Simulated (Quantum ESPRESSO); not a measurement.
# Energy-loss spectra of AlAs at finite momentum, part 2 of 2

What would EELS show for AlAs at finite q?

Quantum ESPRESSO 7.5; DFT, PBE, plane waves with norm-conserving potentials (PseudoDojo), scalar-relativistic, Liouville-Lanczos linear response at finite momentum transfer.

So far. Step 2 (Ground state): There is a gap, 1.55 eV on this mesh (points off the mesh can give less).

### Step 4. Loss function, TDDFT (continued)

|q| = 0.30 Å⁻¹. The momentum lies along (1.00, 0.00, 0.00); sum at mesh points, not converged in k. Loss function −Im 1/ε(q,E), q = 0.30 Å⁻¹ against energy loss; read off at these points:

| energy loss (eV) | loss function −Im 1/ε(q,E), q = 0.30 Å⁻¹ |
| --- | --- |
| 0 | 0 |
| 2 | 0.00521 |
| 4 | 0.0130 |
| 6 | 0.0587 |
| 8 | 0.201 |
| 10 | 0.339 |
| 12 | 0.661 |
| 14 | 1.75 |
| 16 | 3.56 |
| 18 | 1.58 |
| 20 | 0.709 |
| 22 | 0.402 |
| 24 | 0.238 |
| 26 | 0.140 |
| 28 | 0.0867 |
| 30 | 0.0583 |
| 32 | 0.0431 |
| 34 | 0.0353 |
| 36 | 0.0326 |
| 38 | 0.0346 |
| 40 | 0.0417 |

The loss function −Im 1/ε(q,E), q = 0.30 Å⁻¹ has its highest peak at 15.8 eV.

### Step 5. Loss function, RPA

The inverse dielectric function at finite momentum is what electrons and inelastic X-rays measure.

eels.in

```
&lr_input
  prefix = 'x'
  outdir = './tmp'
  restart = .false.
/
&lr_control
  calculator = 'lanczos'
  itermax = 300
  q1 = 0.19112
  q2 = 0.0
  q3 = 0.0
  approximation = 'RPA_with_CLFE'
  pseudo_hermitian = .true.
/
```

spectrum.in

```
&lr_input
  prefix = 'x'
  outdir = './tmp'
  eels = .true.
  itermax0 = 300
  itermax = 20000
  extrapolation = 'osc'
  epsil = 0.02205
  units = 1
  start = 0.0
  end = 40
  increment = 0.08
/
```

The run is started by

```sh
$ mpirun -n 4 turbo_eels.x -nk 4 -in eels.in
$ turbo_spectrum.x -in spectrum.in
```

What it wrote:

```text
[banner, memory and clock lines left out]

     IMPORTANT: XC functional enforced from input :
     Exchange-correlation= PBE
                           (   1   4   3   4   0   0   0)
     Any further DFT definition will be discarded

     G-vector sticks info

     I. Timrov, N. Vast, R. Gebauer, and S. Baroni,
     Electron energy loss and inelastic x-ray scattering cross sections
     from time-dependent density-functional perturbation theory
     Phys. Rev. B 88, 064301 (2013); ibid. 91, 139901 (2015).

     I. Timrov, N. Vast, R. Gebauer, and S. Baroni,
[...]
Lanczos iteration:    299
     alpha(00000299)=  0.000000
     beta (00000299)= 35.907952
     gamma(00000299)= 35.907952
     z1=       1  0.000000000000000E+00  0.000000000000000E+00

     Lanczos iteration:    300
     alpha(00000300)=  0.000000
     beta (00000300)= 36.209144
     gamma(00000300)= 36.209144
     z1=       1 -0.413891136967838E-02 -0.476579047425474E-13
     End of Lanczos iterations

     Finished linear response calculation...

                                        0.00s GPU  (     150 calls)
                                        0.00s GPU  (    4200 calls)

     US routines

     EELS routines
                                        0.00s GPU  (     150 calls)
```

It took 3.9 min on 4 MPI ranks of Arm Neoverse V2, shared host; peak memory 0.2 GiB; 16 min of CPU time.

This step gave:

| Property | Result |
| --- | --- |
| f-sum rule violated by | 61.79 % |
| centre of weight of the strongest loss peak in the window | 15.84 eV |

|q| = 0.30 Å⁻¹. The momentum lies along (1.00, 0.00, 0.00); sum at mesh points, not converged in k. The loss function −Im 1/ε(q,E), q = 0.30 Å⁻¹ by energy loss; read off at these points:

| energy loss (eV) | loss function −Im 1/ε(q,E), q = 0.30 Å⁻¹ |
| --- | --- |
| 0.0 | 0 |
| 1.0 | 0.00246 |
| 2.0 | 0.00515 |
| 3.0 | 0.00842 |
| 4.0 | 0.0130 |
| 5.0 | 0.0213 |
| 6.0 | 0.0608 |
| 7.0 | 0.147 |
| 8.0 | 0.205 |
| 9.0 | 0.267 |
| 10.0 | 0.349 |
| 11.0 | 0.475 |
| 12.0 | 0.684 |
| 13.0 | 1.06 |
| 14.0 | 1.74 |
| 15.0 | 2.76 |
| 15.8 | 3.21 |
| 16.0 | 3.18 |
| 17.0 | 2.39 |
| 18.0 | 1.54 |
| 19.0 | 1.02 |
| 20.0 | 0.728 |
| 21.0 | 0.554 |
| 22.0 | 0.439 |
| 23.0 | 0.354 |
| 24.0 | 0.285 |
| 25.0 | 0.229 |
| 26.0 | 0.182 |
| 27.0 | 0.144 |
| 28.0 | 0.115 |
| 29.0 | 0.0922 |
| 30.0 | 0.0752 |
| 31.0 | 0.0625 |
| 32.0 | 0.0531 |
| 33.0 | 0.0463 |
| 34.0 | 0.0414 |
| 35.0 | 0.0381 |
| 36.0 | 0.0363 |
| 37.0 | 0.0359 |
| 38.0 | 0.0369 |
| 39.0 | 0.0394 |
| 40.0 | 0.0431 |

The centre of weight of the strongest loss peak goes from 15.9 to 15.8 eV, at about the same cost.

### Step 6. What came out

```json
{
  "centre of weight of the strongest loss peak in the window (loss function, TDDFT, q = 0.30 per Å)": "15.9 eV",
  "centre of weight of the strongest loss peak in the window (loss function, RPA, q = 0.30 per Å)": "15.8 eV"
}
```

The centre of weight of the loss peak changes by under 1 % in “loss function, RPA”. At q = 0.30 Å⁻¹ the loss function has distinct maxima near 15.8 eV. Heights and fine structure depend on the k-mesh and the broadening typed, and on the length of the Lanczos chain. The window ends at 40 eV, and stronger loss can lie above it. Excitons are missing, and the PBE gap shifts the onset of loss.

[Machine, clock, banner and «Message from routine» lines are left out of the logs.]

[Logs are printed without paths, hosts, clocks, repeated set-up lines and the standing remarks that a program may print on its own settings, such as how far it seeks lower states.]

[Hosts, paths, dates, database ids (printed as entryN), source tags and the programs' standing remarks are cut or masked in the printed files.]
